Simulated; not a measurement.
# KAsF6 (R-3): the host for defect calculations, part 2 of 3

Before any defect goes in: KAsF6 (R-3) at rest, and how it screens a charge.

Plane-wave PAW DFT, LDA; relaxation of the host's cell and atoms; PAW set soft_1 (the session's first sound run).

So far: Starting point; Host cell relaxation.

### 3. Dielectric tensors of the host

The response to a uniform electric field gives the electronic dielectric tensor.

This step: plane-wave PAW DFPT, PBEsol; dielectric tensors, Born charges and zone-centre modes of the host; PAW set soft_1.

Contents of eps/input.yaml:

```yaml
crystal:
  lattice:
    - [3.5398403747, 2.0437277932, 2.3126046746]
    - [-3.5398403747, 2.0437277932, 2.3126046746]
    - [0.0, -4.0874555864, 2.3126046746]
  atoms:
    - { symbol: K, position: [0.5, 0.5, 0.5] }
    - { symbol: As, position: [1.0, 0.0, 0.0] }
    - { symbol: F, position: [0.3035741326, 0.9236468877, 0.2134872991] }
    - { symbol: F, position: [0.2134872991, 0.3035741326, 0.9236468877] }
    - { symbol: F, position: [0.0763531123, 0.7865127009, 0.6964258674] }
    - { symbol: F, position: [0.7865127009, 0.6964258674, 0.0763531123] }
    - { symbol: F, position: [0.6964258674, 0.0763531123, 0.7865127009] }
    - { symbol: F, position: [0.9236468877, 0.2134872991, 0.3035741326] }
basis:
  ecutwfc: 420
hamiltonian:
  xc: pbesol
  pseudopotentials: { kind: paw, paw: { folder: soft_1 }, xc_functional: pbe }
kpoints:
  mp_grid: { grid: [5, 5, 5] }
scf:
  occupations: { method: fixed }
  max_iter: 100
phonons:
  method: dfpt
  dielectric: true
  rigid_motions: translations
```

On the command line:

```
$ dft run input.yaml --threads 4 --pin off --max-ram 15073MiB --backend cpu --events-out ev --progress --plain --runs-dir out
```

Numbers of over 12 decimals in the logs are rounded to 6 here.

What it wrote:

```text
[...]
Crystal: 8 atoms, lattice volume = 100.383 Å³
Basis set: ecut = 420 eV, 1969 PW (Γ), exchange–correlation on 64×64×64 points (8 copies of the dense FFT grid, shifted against one another)
Bands: 41, of which v1, the nominal top of the filled ones, is band 33 counted from 1 (32 counted from 0)
Symmetry: 6 space group operations
k-points: 63 of 125 (irreducible under 1 space group operation, time reversal used)
[...]
SCF iter   1: F=—  HF=-11137.999651 eV  |F-HF|=—  |Δ(HF+E_count)|=         —  Δρ=9.96e-2  dr2=7.48e0  ethr=3.10e-3  ⟨swp⟩=5.1  Hψ=9891  notcnv=0  defer=197
[...]
SCF iter  11: F=-11134.461919 eV  HF=-11134.461919 eV  |F-HF|=0.00e0  |Δ(HF+E_count)|=  4.82e-10  Δρ=3.52e-7  dr2=8.16e-11  ethr=1.00e-12  ⟨swp⟩=13.9  Hψ=17262  notcnv=0
SCF 1 converged in 11 iterations: F = -11134.461919 eV  dr2 = 8.16e-11
[...]
NSCF: frozen V_eff on 9 k-points
DFPT response loops at Γ: preconditioner auto → none (the input reference at scf.mixing.eps_inf says where Resta's filter doesn't serve); β = 0.50; Broyden in place of MSR1
SCF converged after 11 iterations
Free energy (F): -11134.461919 eV
[...]
Internal energy: -11134.461919 eV  (E = F + TS)
E sigma→0 (E₀):  -11134.461919 eV
Fermi energy:    1.711479 eV
[...]
--- Band table (eV; the first three rows and the last of 63) ---
[...]
[... further k-points left out ...]
--- Phonons (Γ-DFPT): 7 representative perturbations + reference, on 63 of 125 k-points (Σ response iterations 26) ---
  k mesh reduced under 1 symmetry operation, with k and −k counted as one. Each operation leaves every solved perturbation unchanged. A smaller set is not considered because the run solves the response to a homogeneous field
  ASR residual: 1.912e-4 → 0.000e0 eV/Å²; symmetrization residual: 4.209e-6 eV/Å²
  ASR residual per site (eV/Å²): 1.97e-5 2.74e-5 1.91e-4 1.91e-4 1.91e-4 1.91e-4 1.91e-4 1.91e-4
  Γ frequencies (cm⁻¹): 0.00 0.00 0.00 65.01 105.55 105.55 119.43 119.43 147.32 243.68 248.93 248.93 352.45 353.52 353.52 361.66 361.66 377.38 568.82 568.82 667.62 672.30 672.30 678.02
  ε∞ (high-frequency dielectric tensor):
        2.127738    -0.000001     0.000000
        0.000001     2.127738    -0.000000
       -0.000000    -0.000000     2.167617
  ε⁰ (static dielectric tensor: ions relaxed, cell fixed):
        4.761940    -0.000001     0.000000
        0.000001     4.761940    -0.000000
        0.000000    -0.000000     4.619896
  ε⁰ − ε∞ (ionic part):
        2.634202    -0.000000     0.000000
       -0.000000     2.634202    -0.000000
        0.000000    -0.000000     2.452279
  softest optical mode at Γ: 65.01 cm⁻¹; the repairs (sum rule, projections) moved no ω² at Γ by more than (2.08 cm⁻¹)²
  Born effective charges Z* (e; rows j = field, columns β = displacement):
    site 0:
         1.26027   -0.03038    0.00000
         0.03038    1.26027   -0.00000
        -0.00000   -0.00000    1.28538
    site 1:
         3.80970    0.05954   -0.00000
        -0.05954    3.80970   -0.00000
         0.00000   -0.00000    3.96613
    site 2:
        -1.02931    0.14889   -0.27952
         0.15861   -0.66068    0.08331
        -0.26847    0.09033   -0.87525
    site 3:
        -0.61969    0.07789    0.06762
         0.08761   -1.07030   -0.28372
         0.05601   -0.27766   -0.87525
    site 4:
        -0.88599   -0.24136    0.21190
        -0.23163   -0.80400    0.20042
         0.21246    0.18733   -0.87525
    site 5:
        -0.61969    0.07789    0.06762
         0.08761   -1.07030   -0.28372
         0.05601   -0.27766   -0.87525
    site 6:
        -1.02931    0.14889   -0.27952
         0.15861   -0.66068    0.08331
        -0.26847    0.09033   -0.87525
    site 7:
        -0.88599   -0.24136    0.21190
        -0.23163   -0.80400    0.20042
         0.21246    0.18733   -0.87525
  Z* charge neutrality: 3.190e-6 e pre-enforcement
  k-mesh period / interband length: 23.5 Å / 0.93 Å = 25.36 at k = (0.0000, 0.0000, 0.0000), direct gap 5.721 eV — 14 or more, which is no proof of convergence
  optical modes at Γ without the LO–TO term, one row a degenerate level:
      ω (cm⁻¹)  modes    IR ((D/Å)²/amu)
         65.01      1             0.0000
        105.55      2             0.0000
        119.43      2             2.4440
        147.32      1             1.6911
        243.68      1             0.0000
        248.93      2             0.0320
        352.45      1             0.0000
[...]
optical modes at Γ + LO–TO along q̂ = [1.0000, 0.0000, 0.0000]:
      ω (cm⁻¹)  modes    IR ((D/Å)²/amu)
[...]
optical modes at Γ + LO–TO along q̂ = [0.0000, 1.0000, 0.0000]:
      ω (cm⁻¹)  modes    IR ((D/Å)²/amu)
[...]
optical modes at Γ + LO–TO along q̂ = [0.0000, 0.0000, 1.0000]:
      ω (cm⁻¹)  modes    IR ((D/Å)²/amu)
[...]
119.43      2             2.4440
        182.14      1             0.7919
        243.68      1             0.0000
        248.93      2             0.0320
        352.45      1             0.0000
        353.52      2             5.4246
        361.66      2             0.0000
        411.63      1             2.3498
        568.82      2             0.0000
        667.62      1             0.0000
        672.30      2            14.7801
        733.95      1             8.8433
```

The job ended after 70 s (4 threads of Arm Neoverse V2, shared host; peak memory 1.3 GiB; 4.5 min of CPU time).

In the SCF lines HF is the Harris–Foulkes energy and dr2 the Hartree energy of the density residual, in eV; the loop may stop once dr2 is under the threshold and the program's other checks hold. Hψ counts applications of the Hamiltonian.

Electronic dielectric tensor:

```
2.13 0.00 0.00
0.00 2.13 0.00
0.00 0.00 2.17
```

Static dielectric tensor:

```
4.76 0.00 0.00
0.00 4.76 0.00
0.00 0.00 4.62
```

The principal values of the electronic dielectric tensor are 2.13, 2.13 and 2.17. The principal values of the static dielectric tensor are 4.62, 4.76 and 4.76.

### 4. Primitive cell on a dense mesh

A dense mesh gives the host's converged energy, against which the supercell's sampling is tested.

This step: plane-wave PAW DFT, LDA; single point of the host's primitive cell on a dense mesh; PAW set soft_1.

dense/input.yaml, as its differences from eps/input.yaml of step 3:

```diff
@@ -16,13 +16,10 @@
   ecutwfc: 420
+  xc_grid: 2
 hamiltonian:
-  xc: pbesol
+  xc: lda
   pseudopotentials: { kind: paw, paw: { folder: soft_1 }, xc_functional: pbe }
 kpoints:
-  mp_grid: { grid: [5, 5, 5] }
+  mp_grid: { grid: [6, 6, 6] }
 scf:
-  occupations: { method: fixed }
-  max_iter: 100
-phonons:
-  method: dfpt
-  dielectric: true
-  rigid_motions: translations
+  occupations: { method: fermi_dirac, width: 0.01 }
+  max_iter: 80
```

What it wrote:

```text
[...]
Crystal: 8 atoms, lattice volume = 100.383 Å³
Basis set: ecut = 420 eV, 1969 PW (Γ), exchange–correlation on 64×64×64 points (8 copies of the dense FFT grid, shifted against one another)
Bands: 41, of which v1, the nominal top of the filled ones, is band 33 counted from 1 (32 counted from 0)
Symmetry: 6 space group operations
[...]
k-points: 40 of 216
[...]
SCF iter   1: F=—  HF=-11039.146223 eV  |F-HF|=—  |Δ(HF+E_count)|=         —  Δρ=1.02e-1  dr2=7.95e0  ethr=3.10e-3  ⟨swp⟩=6.8  Hψ=7020  notcnv=0
[...]
SCF iter   9: F=-11035.320148 eV  HF=-11035.320148 eV  |F-HF|=3.08e-9  |Δ(HF+E_count)|=   1.55e-7  Δρ=2.88e-6  dr2=9.16e-9  ethr=1.52e-10  ⟨swp⟩=3.0  Hψ=3538  notcnv=0
SCF 1 converged in 9 iterations: F = -11035.320148 eV  dr2 = 9.16e-9
[...]
SCF converged after 9 iterations
Free energy (F): -11035.320148 eV
[...]
Internal energy: -11035.320148 eV  (E = F + TS)
E sigma→0 (E₀):  -11035.320148 eV
Fermi energy:    4.183251 eV
[...]
```

It took 2.1 s on 4 threads; peak memory 0.44 GiB; 7.6 s of CPU time.

### 5. Self-consistent run

This step: plane-wave PAW DFT, LDA; single point of the defect-free supercell, a test of its k-points; PAW set soft_1.

System of this step: KAsF6 (R-3). Symmetry: R-3, No. 148, trigonal system. The conventional cell has a = 7.080 Å, b = 7.080 Å, c = 6.938 Å, α = 90.00°, β = 90.00°, γ = 120.00°. Nearest to K lie 12 F at 2.74 to 2.82 Å. Nearest to As lie 6 F at 1.74 Å. F has 1 As at 1.74 Å and 2 K at 2.74 to 2.82 Å nearest. Farther neighbours and most contacts between anions are not listed.

Contents of pristine.sampling/input.yaml:

```yaml
crystal:
  lattice:
    - [7.0796807494, 0.0, 0.0]
    - [-3.5398403747, 6.1311833797, 0.0]
    - [0.0, 0.0, 6.9378140238]
  atoms:
    - { symbol: K, position: [0.0, 0.0, 0.5] }
    - { symbol: K, position: [0.3333333333, 0.6666666667, 0.1666666667] }
    - { symbol: K, position: [0.6666666667, 0.3333333333, 0.8333333333] }
    - { symbol: As, position: [0.0, 0.0, 0.0] }
    - { symbol: As, position: [0.3333333333, 0.6666666667, 0.6666666667] }
    - { symbol: As, position: [0.6666666667, 0.3333333333, 0.3333333333] }
    - { symbol: F, position: [0.1566713595, 0.933415474, 0.1469027731] }
    - { symbol: F, position: [0.4900046928, 0.6000821407, 0.8135694398] }
    - { symbol: F, position: [0.8233380261, 0.2667488074, 0.4802361065] }
    - { symbol: F, position: [0.066584526, 0.2232558854, 0.1469027731] }
    - { symbol: F, position: [0.3999178593, 0.8899225521, 0.8135694398] }
    - { symbol: F, position: [0.7332511926, 0.5565892188, 0.4802361065] }
    - { symbol: F, position: [0.2232558854, 0.1566713595, 0.8530972269] }
    - { symbol: F, position: [0.5565892188, 0.8233380261, 0.5197638935] }
    - { symbol: F, position: [0.8899225521, 0.4900046928, 0.1864305602] }
    - { symbol: F, position: [0.2667488074, 0.4434107812, 0.5197638935] }
    - { symbol: F, position: [0.6000821407, 0.1100774479, 0.1864305602] }
    - { symbol: F, position: [0.933415474, 0.7767441146, 0.8530972269] }
    - { symbol: F, position: [0.1766619739, 0.7332511926, 0.5197638935] }
    - { symbol: F, position: [0.5099953072, 0.3999178593, 0.1864305602] }
    - { symbol: F, position: [0.8433286405, 0.066584526, 0.8530972269] }
    - { symbol: F, position: [0.1100774479, 0.5099953072, 0.8135694398] }
    - { symbol: F, position: [0.4434107812, 0.1766619739, 0.4802361065] }
    - { symbol: F, position: [0.7767441146, 0.8433286405, 0.1469027731] }
basis:
  ecutwfc: 420
  xc_grid: 2
hamiltonian:
  xc: lda
  pseudopotentials: { kind: paw, paw: { folder: soft_1 }, xc_functional: pbe }
kpoints:
  mp_grid: { grid: [1, 1, 1], shift: [0.25, 0.25, 0.25] }
scf:
  occupations: { method: fermi_dirac, width: 0.01 }
  max_iter: 80
```

What it wrote:

```text
[...]
Crystal: 24 atoms, lattice volume = 301.148 Å³
Basis set: ecut = 420 eV, 5897 PW (Γ), exchange–correlation on 96×96×96 points (8 copies of the dense FFT grid, shifted against one another)
Bands: 123, of which v1, the nominal top of the filled ones, is band 99 counted from 1 (98 counted from 0)
Symmetry: 6 space group operations
k-points: 1
[...]
SCF iter   1: F=—  HF=-33117.469835 eV  |F-HF|=—  |Δ(HF+E_count)|=         —  Δρ=1.02e-1  dr2=2.38e1  ethr=3.10e-3  ⟨swp⟩=7.0  Hψ=512  notcnv=0
[...]
SCF iter  10: F=-33105.999428 eV  HF=-33105.999428 eV  |F-HF|=3.06e-10  |Δ(HF+E_count)|=   5.34e-8  Δρ=3.66e-6  dr2=3.71e-8  ethr=1.52e-10  ⟨swp⟩=3.0  Hψ=225  notcnv=0
SCF 1 converged in 10 iterations: F = -33105.999428 eV  dr2 = 3.71e-8
[...]
SCF converged after 10 iterations
Free energy (F): -33105.999428 eV
[...]
Internal energy: -33105.999428 eV  (E = F + TS)
E sigma→0 (E₀):  -33105.999428 eV
Fermi energy:    4.475946 eV
[...]
```

The job ended after 0.97 s (4 threads; peak memory 0.47 GiB).

Numbers from this step:

```yaml
energy_over_dense_mesh: -0.001624 eV/atom
```

### 6. Defect free supercell relaxed from its symmetric sites

This cell, the one that will hold the defects, is built from the relaxed host. Its coarser k-points can move the atoms a little, so it is relaxed from the symmetric sites, as the reference for the test of stability.

This step: plane-wave PAW DFT, LDA; relaxation of the defect-free supercell from its symmetric sites; PAW set soft_1.

pristine.symmetric/input.yaml, as its differences from pristine.sampling/input.yaml of step 5:

```diff
@@ -41 +41,12 @@
   max_iter: 80
+output:
+  forces: true
+relax:
+  f_tol: 0.01
+  max_steps: 60
+  escape_saddle: false
+checkpoint:
+  write: "../pristine.symmetric.run"
+  compress: false
+  write_wavefunctions: false
+  write_every: 100000
```

What it wrote:

```text
[...]
Crystal: 24 atoms, lattice volume = 301.148 Å³
Basis set: ecut = 420 eV, 5897 PW (Γ), exchange–correlation on 96×96×96 points (8 copies of the dense FFT grid, shifted against one another)
Bands: 123, of which v1, the nominal top of the filled ones, is band 99 counted from 1 (98 counted from 0)
Symmetry: 6 space group operations
k-points: 1
[...]
SCF iter   1: F=—  HF=-33117.469834 eV  |F-HF|=—  |Δ(HF+E_count)|=         —  Δρ=1.02e-1  dr2=2.38e1  ethr=3.10e-3  ⟨swp⟩=7.0  Hψ=512  notcnv=0
[...]
SCF iter   9: F=-33105.999428 eV  HF=-33105.999428 eV  |F-HF|=2.66e-7  |Δ(HF+E_count)|=   4.59e-6  Δρ=1.89e-5  dr2=6.47e-7  ethr=1.26e-9  ⟨swp⟩=2.0  Hψ=409  notcnv=0
SCF 1 converged in 9 iterations: F = -33105.999428 eV  dr2 = 6.47e-7
[...]
relax step   1: F+E_penalty+E_count = -33105.99942813 eV  Δ(F+E_penalty+E_count) = +0.000e0 eV  max|allowed force component| = 9.548e-3 eV/Å  Δτ_max = 0.0000 Å  (9 SCF iters, dr2 threshold 2.50e-6 eV, accepted)
[...]
SCF iter   3: F=-33105.999428 eV  HF=-33105.999428 eV  |F-HF|=1.28e-8  |Δ(HF+E_count)|=   5.50e-8  Δρ=4.26e-6  dr2=4.13e-8  ethr=5.05e-11  ⟨swp⟩=4.0  Hψ=333  notcnv=0
SCF 2 converged in 3 iterations: F = -33105.999428 eV  dr2 = 4.13e-8
relax step   2: F+E_penalty+E_count = -33105.99942844 eV  Δ(F+E_penalty+E_count) = -3.045e-7 eV  max|allowed force component| = 9.632e-3 eV/Å  Δτ_max = 0.0000 Å  (3 SCF iters, accepted)
SCF converged after 3 iterations
Free energy (F): -33105.999428 eV
[...]
Internal energy: -33105.999428 eV  (E = F + TS)
E sigma→0 (E₀):  -33105.999428 eV
Fermi energy:    4.475963 eV
[...]
--- Forces (eV/Å), atoms counted from 1 ---
  atom   1  K      0.00000000    -0.00000000     0.00000000
  atom   2  K      0.00000000     0.00000000     0.00000000
  atom   3  K     -0.00000000     0.00000000     0.00000000
  atom   4  As     0.00000000     0.00000000     0.00000000
  atom   5  As     0.00000000     0.00000000     0.00000000
  atom   6  As    -0.00000000    -0.00000000    -0.00000000
  atom   7  F      0.00871686    -0.00318886     0.00314374
  atom   8  F      0.00871686    -0.00318886     0.00314374
  atom   9  F      0.00871686    -0.00318886     0.00314374
  atom  10  F      0.00028873    -0.00024157     0.00549205
  atom  11  F      0.00028873    -0.00024157     0.00549205
  atom  12  F      0.00028873    -0.00024157     0.00549205
  atom  13  F      0.00963154    -0.00688382     0.00024121
  atom  14  F      0.00963154    -0.00688382     0.00024121
  atom  15  F      0.00963154    -0.00688382     0.00024121
  atom  16  F     -0.00028873     0.00024157    -0.00549205
  atom  17  F     -0.00028873     0.00024157    -0.00549205
  atom  18  F     -0.00028873     0.00024157    -0.00549205
  atom  19  F     -0.00871686     0.00318886    -0.00314374
  atom  20  F     -0.00871686     0.00318886    -0.00314374
  atom  21  F     -0.00871686     0.00318886    -0.00314374
  atom  22  F     -0.00963154     0.00688382    -0.00024121
  atom  23  F     -0.00963154     0.00688382    -0.00024121
  atom  24  F     -0.00963154     0.00688382    -0.00024121
  max |Σ_I F_I| component: 1.73e-17 eV/Å
--- Relaxed structure (2 steps of the walk, 2 accepted, 0 SCFs on fresh bases) ---
  F+E_penalty+E_count = -33105.99942844 eV   max|allowed force component| = 9.632e-3 eV/Å
  atoms:
    - { symbol: K, position: [0.0, 0.0, 0.500000] }
    - { symbol: K, position: [0.333333, 0.666667, 0.166667] }
    - { symbol: K, position: [0.666667, 0.333333, 0.833333] }
    - { symbol: As, position: [0.0, 0.0, 0.0] }
    - { symbol: As, position: [0.333333, 0.666667, 0.666667] }
    - { symbol: As, position: [0.666667, 0.333333, 0.333333] }
    - { symbol: F, position: [0.156671, 0.933415, 0.146903] }
    - { symbol: F, position: [0.4900046928, 0.6000821407, 0.813569] }
    - { symbol: F, position: [0.823338, 0.266749, 0.480236] }
    - { symbol: F, position: [0.066585, 0.223256, 0.146903] }
    - { symbol: F, position: [0.3999178593, 0.8899225521, 0.813569] }
    - { symbol: F, position: [0.733251, 0.556589, 0.480236] }
    - { symbol: F, position: [0.223256, 0.156671, 0.853097] }
    - { symbol: F, position: [0.556589, 0.823338, 0.519764] }
    - { symbol: F, position: [0.8899225521, 0.4900046928, 0.1864305602] }
    - { symbol: F, position: [0.266749, 0.443411, 0.519764] }
    - { symbol: F, position: [0.6000821407, 0.1100774479, 0.1864305602] }
    - { symbol: F, position: [0.933415, 0.776744, 0.853097] }
    - { symbol: F, position: [0.176662, 0.733251, 0.519764] }
    - { symbol: F, position: [0.5099953072, 0.399918, 0.1864305602] }
    - { symbol: F, position: [0.843329, 0.066585, 0.853097] }
    - { symbol: F, position: [0.110077, 0.5099953072, 0.813569] }
    - { symbol: F, position: [0.443411, 0.176662, 0.480236] }
    - { symbol: F, position: [0.776744, 0.843329, 0.146903] }
```

The job ended after 1.4 s (4 threads; peak memory 0.49 GiB).

Hardly anything moved in the relaxation; the energy changed by under 0.2 meV an atom.

(Part 2 of 3 ends here.)

[Logs are printed without paths, hosts, clocks, repeated set-up lines and the standing remarks that a program may print on its own settings, such as how far it seeks lower states.]

[Hosts, paths, dates, database ids (printed as entryN), source tags and the programs' standing remarks are cut or masked in the printed files.]

[Runs of the host that timed out are not shown.]

[For some hosts the program warned that the k-mesh of the response run may be too coarse for force constants and the static dielectric constant; such warnings are not always shown.]
